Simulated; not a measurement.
# λ, α²F and ρ(T) of TiSe2 (P-3m1), part 4 of 5

The plan: relax TiSe2 (P-3m1), check its phonons, and, if the lattice is stable, compute its Eliashberg function and ρ(T).

DFT PBE, scalar-relativistic, plane waves, PAW.

So far, highest frequency, solved or plainly interpolated (cm⁻¹): step 5 (lattice stability: q 2×2×1, k 6×6×3) 297. The relaxed cell has a = 3.543, c = 6.748 Å (conventional setting).

### 9. Coupling and resistivity: q 3×3×2, k 9×9×4, scattering 18×18×8

The next rung changes the q mesh, which sets the reach of the force constants and couplings; the k mesh of the density and its response; the scattering mesh, which samples the Fermi surface.

Contents of input.yaml:

```yaml
crystal:
  lattice:
    - [3.5431818905, 0.0, 0.0]
    - [-1.7715909452, 3.0684855274, 0.0]
    - [0.0, 0.0, 6.7482880072]
  atoms:
    - { symbol: Ti, position: [0.0, 0.0, 0.0] }
    - { symbol: Se, position: [0.3333333333, 0.6666666667, 0.2290920707] }
    - { symbol: Se, position: [0.6666666667, 0.3333333333, 0.7709079293] }
kpoints:
  mp_grid: { grid: [9, 9, 4] }
hamiltonian:
  xc: pbe
scf:
  occupations: { method: methfessel_paxton, width: 0.2 }
output:
  eigenvalues: true
phonons:
  method: dfpt
  qmesh: [3, 3, 2]
  temperatures: { t_max: 1000, t_step: 50 }
  qpath:
    path:
      - [[0.0, 0.0, 0.0], [0.5, 0.0, 0.0], [0.33333333, 0.33333333, 0.0], [0.0, 0.0, 0.0], [0.0, 0.0, 0.5], [0.5, 0.0, 0.5], [0.33333333, 0.33333333, 0.5], [0.0, 0.0, 0.5]]
      - [[0.5, 0.0, 0.5], [0.5, 0.0, 0.0]]
      - [[0.33333333, 0.33333333, 0.5], [0.33333333, 0.33333333, 0.0]]
    npoints: 10
  electrical_resistivity:
    mesh: [18, 18, 8]
    temperatures: [20.0, 50.0, 77.0, 100.0, 150.0, 200.0, 300.0, 400.0, 600.0, 800.0]
  superconductivity: { mesh: [18, 18, 8] }
```

Started as:

```sh
$ dft run input.yaml --threads 4 --pin off --max-ram 10240MiB --backend cpu --events-out ev --progress --plain --runs-dir out
```

Numbers of over 12 decimals in the logs are rounded to 6 here.

The program printed:

```text
Warning: phonons: the dynamical matrix that this run interpolates holds no multipole term above the dipole-dipole one, and a site of this crystal is no centre of inversion, so its interpolated transverse optical and acoustic branches and sound speeds can stay off near Gamma, and the density of states and the thermodynamics with them. What a run solves at a wave vector of phonons.qpoints, Gamma apart, where the deck admits one, is free of this, and under fd what a larger phonons.supercell samples
[...]
Crystal: 3 atoms, lattice volume = 73.369 Å³
Basis set: ecut = 420 eV, 1445 PW (Γ), exchange–correlation on 48×48×96 points (8 copies of the dense FFT grid, shifted against one another)
Bands: 27, of which v1, the nominal top of the filled ones, is band 22 counted from 1 (21 counted from 0)
Symmetry: 12 space group operations
k-points: 43 of 324
[...]
SCF iter   1: F=—  HF=-13441.204957 eV  |F-HF|=—  |Δ(HF+E_count)|=         —  Δρ=3.23e-3  dr2=1.54e-2  ethr=1.77e-3  ⟨swp⟩=5.0  Hψ=4412  notcnv=0
[...]
SCF iter  10: F=-13441.204048 eV  HF=-13441.204048 eV  |F-HF|=0.00e0  |Δ(HF+E_count)|=    0.00e0  S|Δr|=    0.00e0  Δρ=1.85e-8  dr2=1.61e-13  ethr=1.00e-12  ⟨swp⟩=6.2  Hψ=4702  notcnv=0
SCF 1 converged in 10 iterations: F = -13441.204048 eV  dr2 = 1.61e-13
[...]
SCF iter   1: F=—  HF=-13441.204044 eV  |F-HF|=—  |Δ(HF+E_count)|=         —  Δρ=4.83e-7  dr2=6.17e-10  ethr=1.05e-7  ⟨swp⟩=3.3  Hψ=7215  notcnv=0
eigensolver tolerance schedule: the retry pair's looser diagonalisation over-reported the residual by 74947.22 of it (diagonalisation noise at an unbounded share of the residual, at the tolerance the schedule requests for it); recorded, not acted on — ethr = c·dr2/N_el stays at c = 1.0e-1
[...]
SCF iter   2: F=—  HF=-13441.204048 eV  |F-HF|=—  |Δ(HF+E_count)|=   3.71e-6  S|Δr|=    0.00e0  Δρ=8.64e-7  dr2=2.81e-9  ethr=1.40e-12  ⟨swp⟩=4.0  Hψ=2725  notcnv=0
[...]
SCF iter   8: F=-13441.204048 eV  HF=-13441.204048 eV  |F-HF|=3.64e-12  |Δ(HF+E_count)|=  7.28e-12  S|Δr|=    0.00e0  Δρ=2.69e-8  dr2=1.93e-12  ethr=1.00e-12  ⟨swp⟩=2.0  Hψ=1795  notcnv=0
SCF 2 converged in 8 iterations: F = -13441.204048 eV  dr2 = 1.93e-12
[...]
SCF iter   1: F=—  HF=-13441.204957 eV  |F-HF|=—  |Δ(HF+E_count)|=         —  Δρ=3.23e-3  dr2=1.54e-2  ethr=1.77e-3  ⟨swp⟩=5.0  Hψ=4412  notcnv=0
[...]
SCF iter  10: F=-13441.204048 eV  HF=-13441.204048 eV  |F-HF|=0.00e0  |Δ(HF+E_count)|=    0.00e0  S|Δr|=    0.00e0  Δρ=1.93e-8  dr2=1.83e-13  ethr=1.00e-12  ⟨swp⟩=2.6  Hψ=2531  notcnv=0
SCF 3 converged in 10 iterations: F = -13441.204048 eV  dr2 = 1.83e-13
[...]
SCF converged after 10 iterations
[...]
Free energy (F): -13441.204048 eV
[...]
Internal energy: -13441.204525 eV  (E = F + TS)
E sigma→0 (E₀):  -13441.204167 eV
Entropy (-TS):   0.000477 eV (0.159 meV/atom)
Fermi energy:    7.857172 eV
[...]
--- Band table (eV; the first three rows and the last of 43) ---
  k-point 0: bands = [... 18 lower, 5.7113, 7.3032, 8.3607, 8.3607, 8.3845, 8.3845, 8.5587, 11.3336, ... 1 higher]
  k-point 1: bands = [... 18 lower, 5.7167, 6.5571, 8.3562, 8.3562, 8.3627, 8.3627, 8.8216, 11.3746, ... 1 higher]
  k-point 2: bands = [... 18 lower, 5.7222, 5.8606, 8.3351, 8.3351, 8.3579, 8.3579, 8.9497, 11.4155, ... 1 higher]
  k-point 42: bands = [... 18 lower, 4.0474, 5.1440, 5.7323, 5.7323, 9.0163, 9.2470, 9.2470, 11.0003, ... 1 higher]
[...]
ASR residual: 1.317e-5 → 0.000e0 eV/Å²; symmetrization residual: 1.836e-7 eV/Å²
  ASR residual per site (eV/Å²): 1.32e-5 1.71e-6 1.71e-6
  Γ frequencies (cm⁻¹): 0.00 0.00 0.00 132.86 132.86 141.98 141.98 189.37 286.46
--- Phonons (arbitrary-q DFPT): 6 irreducible q on the 3×3×2 mesh ---
[...]
interpolated dispersion: 93 rows × 9 modes
[...]
zero-point energy: 0.084783 eV/cell   skipped modes (ω ≤ 0): 3   left out of the sums: 7.56e-5 of the cell's modes: C_V's classical limit lies that fraction below 3 k_B per atom; for a crystal, a wire or a layer, F and S can be off by more, and a phonons.interpolated_qmesh denser along its periods is the remedy for the sampling
--- Electrical resistivity: potentials and phonons of a 3×3×2 supercell ---
  scattering by harmonic phonons alone, with no dipole-dipole term; scattering by other electrons, impurities, surfaces and spin disorder is left out, and so is spin–orbit coupling
  the resistivity is that of a variational response, whose dependence on the energy is improved iteratively
  at the Fermi level of each mesh (of a tensor a third of its trace):
           mesh   spin    states/(eV spin)  plasma energy (eV)         λ      λ_tr    ħω_log (meV)
        18×18×8                     0.4590              2.0338    0.7753    1.1844           9.843
          9×9×4                     0.4450              1.6039    0.6669    0.9973          10.081
  resistivity on the deck's mesh, µΩ·cm:
     T (K)       trace/3  mesh converged            xx            yy            zz    lowest order   relaxation time
     20.00      7.0738e0              no      1.2947e0      1.2947e0      1.8632e1        1.1209e1          6.8858e0
     50.00      9.8904e1              no      2.3702e1      2.3702e1      2.4931e2        1.1302e2          9.5475e1
     77.00      2.0557e2              no      4.9147e1      4.9147e1      5.1840e2        2.2274e2          1.9871e2
    100.00      2.9580e2              no      7.0111e1      7.0111e1      7.4719e2        3.1626e2          2.8623e2
    150.00      4.8947e2              no      1.1260e2      1.1260e2      1.2432e3        5.1955e2          4.7456e2
    200.00      6.8570e2              no      1.5040e2      1.5040e2      1.7563e3        7.2760e2          6.6637e2
    300.00      1.0955e3              no      2.0903e2      2.0903e2      2.8684e3        1.1688e3          1.0709e3
    400.00      1.5222e3              no      2.4442e2      2.4442e2      4.0776e3        1.6462e3          1.4967e3
    600.00      2.3548e3              no      2.7467e2      2.7467e2      6.5151e3        2.6809e3          2.3307e3
    800.00      2.9654e3              no      2.8943e2      2.8943e2      8.3174e3        3.6486e3          2.9323e3
  mean free path at 20 K (of a tensor a third of its trace): 378 nm by what each carries, 244 by the Fermi surface alone
  Hall coefficient in a weak field at 20 K (a third of the trace): -3.336e-9 m³/C (as a tensor it moves by 20.8 % between the two finest meshes); by each state's relaxation time: -3.442e-9 m³/C; by a constant relaxation time: -5.401e-10 m³/C
[...]
the resistivity times a path that all electrons share, by the Fermi surface of the deck's mesh alone (a third of the trace): 9.815e-15 Ω·m²
  not converged in the mesh (λ; λ_tr; the resistivity at 20 K by 31.99 %; the resistivity at 50 K by 26.42 %; the resistivity at 77 K by 33.67 %; the resistivity at 100 K by 38.13 %; the resistivity at 150 K by 42.44 %; the resistivity at 200 K by 44.56 %; the resistivity at 300 K by 44.72 %; the resistivity at 400 K by 40.78 %; the resistivity at 600 K by 31.28 %; the resistivity at 800 K by 25.26 %): between neighb [...]
  vibrations of 18 cells: unjudged by the run; compare a larger repeat
  the changes of the potential over all sites missed a rigid shift's by 0.00 % (the site terms' by 0.07 %)
--- Superconductivity: potentials and phonons of a 3×3×2 supercell ---
           mesh         λ    ħω_log (meV)  μ* declared at (meV)
        18×18×8    0.7753           9.843               11.699
          9×9×4    0.6669          10.081               12.103
  λ by the species' shares of the modes' patterns: Ti 0.4827, Se 0.2926
  with the Fermi level up to 39.2 meV (the hardest mode) off, states and modes as they are: density of states 0.3414 to 0.8836 /eV of one spin and cell, λ 0.6807 to 0.9580
  transition temperature on the deck's mesh (K), isotropic and anisotropic, restricted to the Fermi surface (FSR) and over the full bandwidth (FBW), and the last with the density of states resolved in a narrower window:
        μ*   McMillan   Allen–Dynes      iso. FSR      iso. FBW    aniso. FSR    aniso. FBW  narrow window
      0.08      5.726         6.004         5.742         5.719         7.247         7.168          7.179
      0.10      5.014         5.235         4.923         4.902         6.444         6.372          6.382
      0.12      4.334         4.508         4.165         4.147         5.689         5.625          5.634
      0.13      4.006         4.161         3.810         3.794         5.329         5.270          5.278
      0.14      3.689         3.825         3.471         3.457         4.982         4.927          4.935
      0.16      3.085         3.190         2.843         2.834         4.326         4.280          4.287
      0.20      2.019         2.078         1.795         1.795         3.169         3.142          3.148
  isotope coefficients −∂ln Tc/∂ln M under μ* = 0.13, the force constants as they are, of the isotropic transitions restricted to the Fermi surface and over the full bandwidth: Ti 0.292 and 0.292, Se 0.131 and 0.131
  gaps at the Fermi level over the full bandwidth under μ* = 0.1, 1.593 K: 0.427 to 1.614 meV
[...]
not converged in the mesh (λ, the transition temperature): between neighbouring meshes, the two finest first, λ moves by 13.98 % and the anisotropic transition temperature over the full bandwidth at μ* = 0.13 by 26.04 %; converged means that the two finest part by at most 2.00 % and 5.00 %
  vibrations of 18 cells: unjudged by the run; compare a larger repeat
[...]
```

Elapsed: 7.9 min, on 4 threads of Arm Neoverse V2, shared host; peak memory 3.9 GiB; 31 min of CPU time.

Numbers from this step:

| Item | Value |
| --- | --- |
| zero point energy | 0.08478 eV/cell |
| highest frequency, solved or plainly interpolated | 316.5 cm⁻¹ |
| Debye temperature (second moment) | 308 K |
| resistivity at 300 K | 1095 μΩ cm, mean of the axes |
| coupling constant λ | 0.7753 |
| density of states at the Fermi level | 0.459 states/eV a spin and cell |
| log mean phonon energy ħω_log | 9.843 meV |
| transport coupling constant λ_tr | 1.5, 1.5, 0.5532 (xx, yy, zz) |
| Drude plasma energy | 2.465, 2.465, 0.502 eV (xx, yy, zz) |
| resistivity times mean free path | 39.92, 39.92, 214.6 × 10⁻¹⁶ Ω m² (xx, yy, zz) |
| second-moment phonon energy ħω₂ | 11.70 meV |

Solved on the 3×3×2 mesh alone; all other wavevectors are interpolated. The phonon branches at the labelled points (cm⁻¹):

```tsv
point	branch 1	branch 2	branch 3	branch 4	branch 5	branch 6	branch 7	branch 8	branch 9
Γ	0	0	0	133	133	142	142	189	286
halfway	48	62	100	103	139	156	175	229	266
M	61	86	117	139	142	163	194	194	316
halfway	85	121	131	141	145	175	192	198	300
K	85	136	136	148	148	180	190	257	257
halfway	55	66	118	127	135	160	174	244	252
Γ	0	0	0	133	133	142	142	189	286
halfway	7	7	10	133	133	142	142	189	292
A	10	10	14	133	133	142	142	189	297
halfway	48	61	100	103	139	156	175	229	268
L	66	85	117	139	142	162	194	194	313
halfway	84	122	132	141	144	175	192	199	298
H	84	136	136	147	147	180	189	257	257
halfway	54	66	117	128	134	160	174	248	249
A	10	10	14	133	133	142	142	189	297
jump to L	66	85	117	139	142	162	194	194	313
halfway	64	86	117	139	142	162	194	194	315
M	61	86	117	139	142	163	194	194	316
jump to H	84	136	136	147	147	180	189	257	257
halfway	85	136	136	148	148	180	189	257	257
K	85	136	136	148	148	180	190	257	257
```

The phonon branches as a text plot (rows in cm⁻¹):

```
    310 |      ****                       ***             ***
    297 |     *    *             ***    **   *          **
    284 |**         *  *     ****   **        *       **
    270 |  ***       ** **  *         **       * **  *
    257 |                 **                    *  *         ****
    244 |            **   *                    *    *
    231 |    *           * *           *         *** *
    218 |   * *     *  **   *         * *     *
    204 |  *   *   *                 *   *   *        *
    191 |**    *********     ********    *********     **********
    178 |   ***    *********          ***    *********       ****
    165 |  *  *****      ** **       *  *****      ** **  ***
    152 |** **      ****   ** *     * **      ***    ** *    ****
    138 |********************************************* **********
    125 | **  *    ** *  ****       **  *    **    *****
    112 |   *  ****    *  *           *  ****    *  *     ***
     99 |    **   *     *  *           **         *  *
     86 |   *   ******** *            *   ******** *      *******
     73 |     ** *      * * *           ****      *   *
     59 |  * *  *        **          * *           **     ***
     46 |   **             ***        **             ***
     33 | ***               **      ***               **
     20 |***                 **    **                  ***
      7 |*                    ******                     *
         Γ       M   K         Γ   A       L    H       A|L M|H K
```

Table of Eliashberg function α²F by phonon energy; read off at these points:

```tsv
phonon energy (meV)	α²F	α²F tr
0.2	0	0
1.1	6.0e-4	4.0e-4
2.3	0.0079	0.0083
3.2	0.0108	0.0128
4.4	0.0122	0.0171
5.4	0.0108	0.016
6.6	0.0088	0.0112
7.5	0.0243	0.0353
8.4	1.24	2.08
8.7	1.38	2.26
9.7	1.02	1.6
10.6	0.155	0.240
11.8	0.0569	0.077
12.4	0.201	0.209
12.7	0.141	0.173
14.0	0.0909	0.0933
14.9	0.0444	0.043
15.8	0.0544	0.0611
17.0	0.0427	0.0683
17.3	0.277	0.269
17.9	0.111	0.0821
19.2	0.155	0.265
20.1	0.177	0.362
20.4	0.266	0.402
21.3	0.0604	0.0586
22.2	0.0065	0.0057
23.5	0.0476	0.0392
24.1	0.123	0.191
24.4	0.0771	0.131
25.3	0.0338	0.0512
26.5	0.0167	0.0198
27.4	0.0122	0.0118
28.7	0.006	0.0054
29.6	3.0e-4	5.0e-4
30.8	0	0
31.7	0	0
32.7	0.0018	0.0018
33.9	0.0046	0.0048
34.8	0.0084	0.0099
36.0	0.0165	0.0173
36.9	0.0224	0.0234
38.2	0.044	0.0565
39.1	0.0112	0.0201
```

Resistivity, by row:

```tsv
T (K)	ρ_xx (μΩ cm)	ρ_yy	ρ_zz	ρ by Ziman's lowest order, mean	ρ by relaxation times, mean	within 2 % of the coarser mesh
20	1.295	1.295	18.63	11.21	6.886	no
50	23.7	23.7	249.3	113	95.47	no
77	49.15	49.15	518.4	222.7	198.7	no
100	70.11	70.11	747.2	316.3	286.2	no
150	112.6	112.6	1243	519.6	474.6	no
200	150.4	150.4	1756	727.6	666.4	no
300	209	209	2868	1169	1071	no
400	244.4	244.4	4078	1646	1497	no
600	274.7	274.7	6515	2681	2331	no
800	289.4	289.4	8317	3649	2932	no
```

Some points of the scattering mesh along the symmetry lines, up to three branches each (those of largest λ), at most 39 rows; the frequencies are those of the scattering step, which can differ from the solved and plainly interpolated ones; single rows converge slowly. Mode couplings:

```tsv
q1	q2	q3	branch	ħω (meV)	λ_q	half width (meV)
0.2222	0.2222	0	2	11.76	2.30e-5	4.58e-6
0.2222	0.2222	0	5	17.53	1.74e-5	7.73e-6
0.2222	0.2222	0	6	21.61	2.65e-5	1.78e-5
0	0	0.375	3	1.58	0.297	0.00106
0	0	0.375	6	17.59	0.464	0.207
0	0	0.375	7	17.59	0.464	0.207
0.2778	0.2778	0.5	1	10.19	9.25e-5	1.38e-5
0.2778	0.2778	0.5	2	15.12	5.39e-4	1.78e-4
0.2778	0.2778	0.5	3	17.43	2.66e-4	1.17e-4
0.5	0	0.375	1	8.11	8.27	0.785
0.5	0	0.375	2	10.55	0.0505	0.00812
0.5	0	0.375	6	20.12	0.0706	0.0412
0.3333	0.3333	0	2	16.82	0.00901	0.00367
0.3333	0.3333	0	3	16.82	0.00901	0.00367
0.3333	0.3333	0	6	22.34	0.00416	0.00299
```

The Eliashberg function α²F has structure finer than the step of the table below, so its rows give means over 1 meV, whole bins alone (the curve runs from 0.153 to 39.1 meV). Peaks (meV: height): α²F 8.7: 1.38, 17.3: 0.277; Ti 8.7: 1.02; Se 8.7: 0.358, 10.0: 0.336, 12.4: 0.166, 16.7: 0.0951, 17.3: 0.183, 20.4: 0.212, 24.1: 0.0943.

Table of Eliashberg function α²F by phonon energy; means over each step:

```tsv
phonon energy (meV)	α²F	Ti	Se
1	8.8e-4	1.8e-4	6.8e-4
2	0.00636	0.00152	0.00481
3	0.0103	0.00256	0.00775
4	0.0119	0.00315	0.00877
5	0.0114	0.00321	0.00823
6	0.00982	0.00295	0.00691
7	0.0110	0.00448	0.00656
8	0.551	0.399	0.152
9	1.19	0.869	0.317
10	0.776	0.527	0.249
11	0.114	0.0708	0.0432
12	0.0998	0.0323	0.0675
13	0.130	0.0282	0.102
14	0.0886	0.0263	0.0624
15	0.0535	0.0184	0.0350
16	0.0532	0.0142	0.0390
17	0.134	0.0388	0.0956
18	0.164	0.0818	0.0823
19	0.157	0.0994	0.0572
20	0.186	0.0762	0.110
21	0.103	0.0232	0.0800
22	0.0142	0.00122	0.0131
23	0.0200	0.00109	0.0189
24	0.0909	0.0201	0.0709
25	0.0453	0.0189	0.0264
26	0.0221	0.0113	0.0108
27	0.0138	0.00823	0.00562
28	0.0135	0.00883	0.00471
29	0.00372	0.00253	0.00124
30	1.1e-4	8.7e-5	2.8e-5
31	0	0	0
32	2.6e-4	2.1e-4	5.4e-5
33	0.00315	0.00247	6.7e-4
34	0.00505	0.00409	9.8e-4
35	0.00986	0.00818	0.00168
36	0.0164	0.0140	0.00242
37	0.0237	0.0209	0.00277
38	0.0405	0.0365	0.00405
```

λ by element:

```tsv
share in the modes' patterns	λ
Ti	0.4827
Se	0.2926
```

(Part 4 of 5 ends here.)

[Logs are printed without paths, hosts, clocks, repeated set-up lines and the standing remarks that a program may print on its own settings, such as how far it seeks lower states.]

[Hosts, paths, dates, database ids (printed as entryN), source tags and the programs' standing remarks are cut or masked in the printed files.]
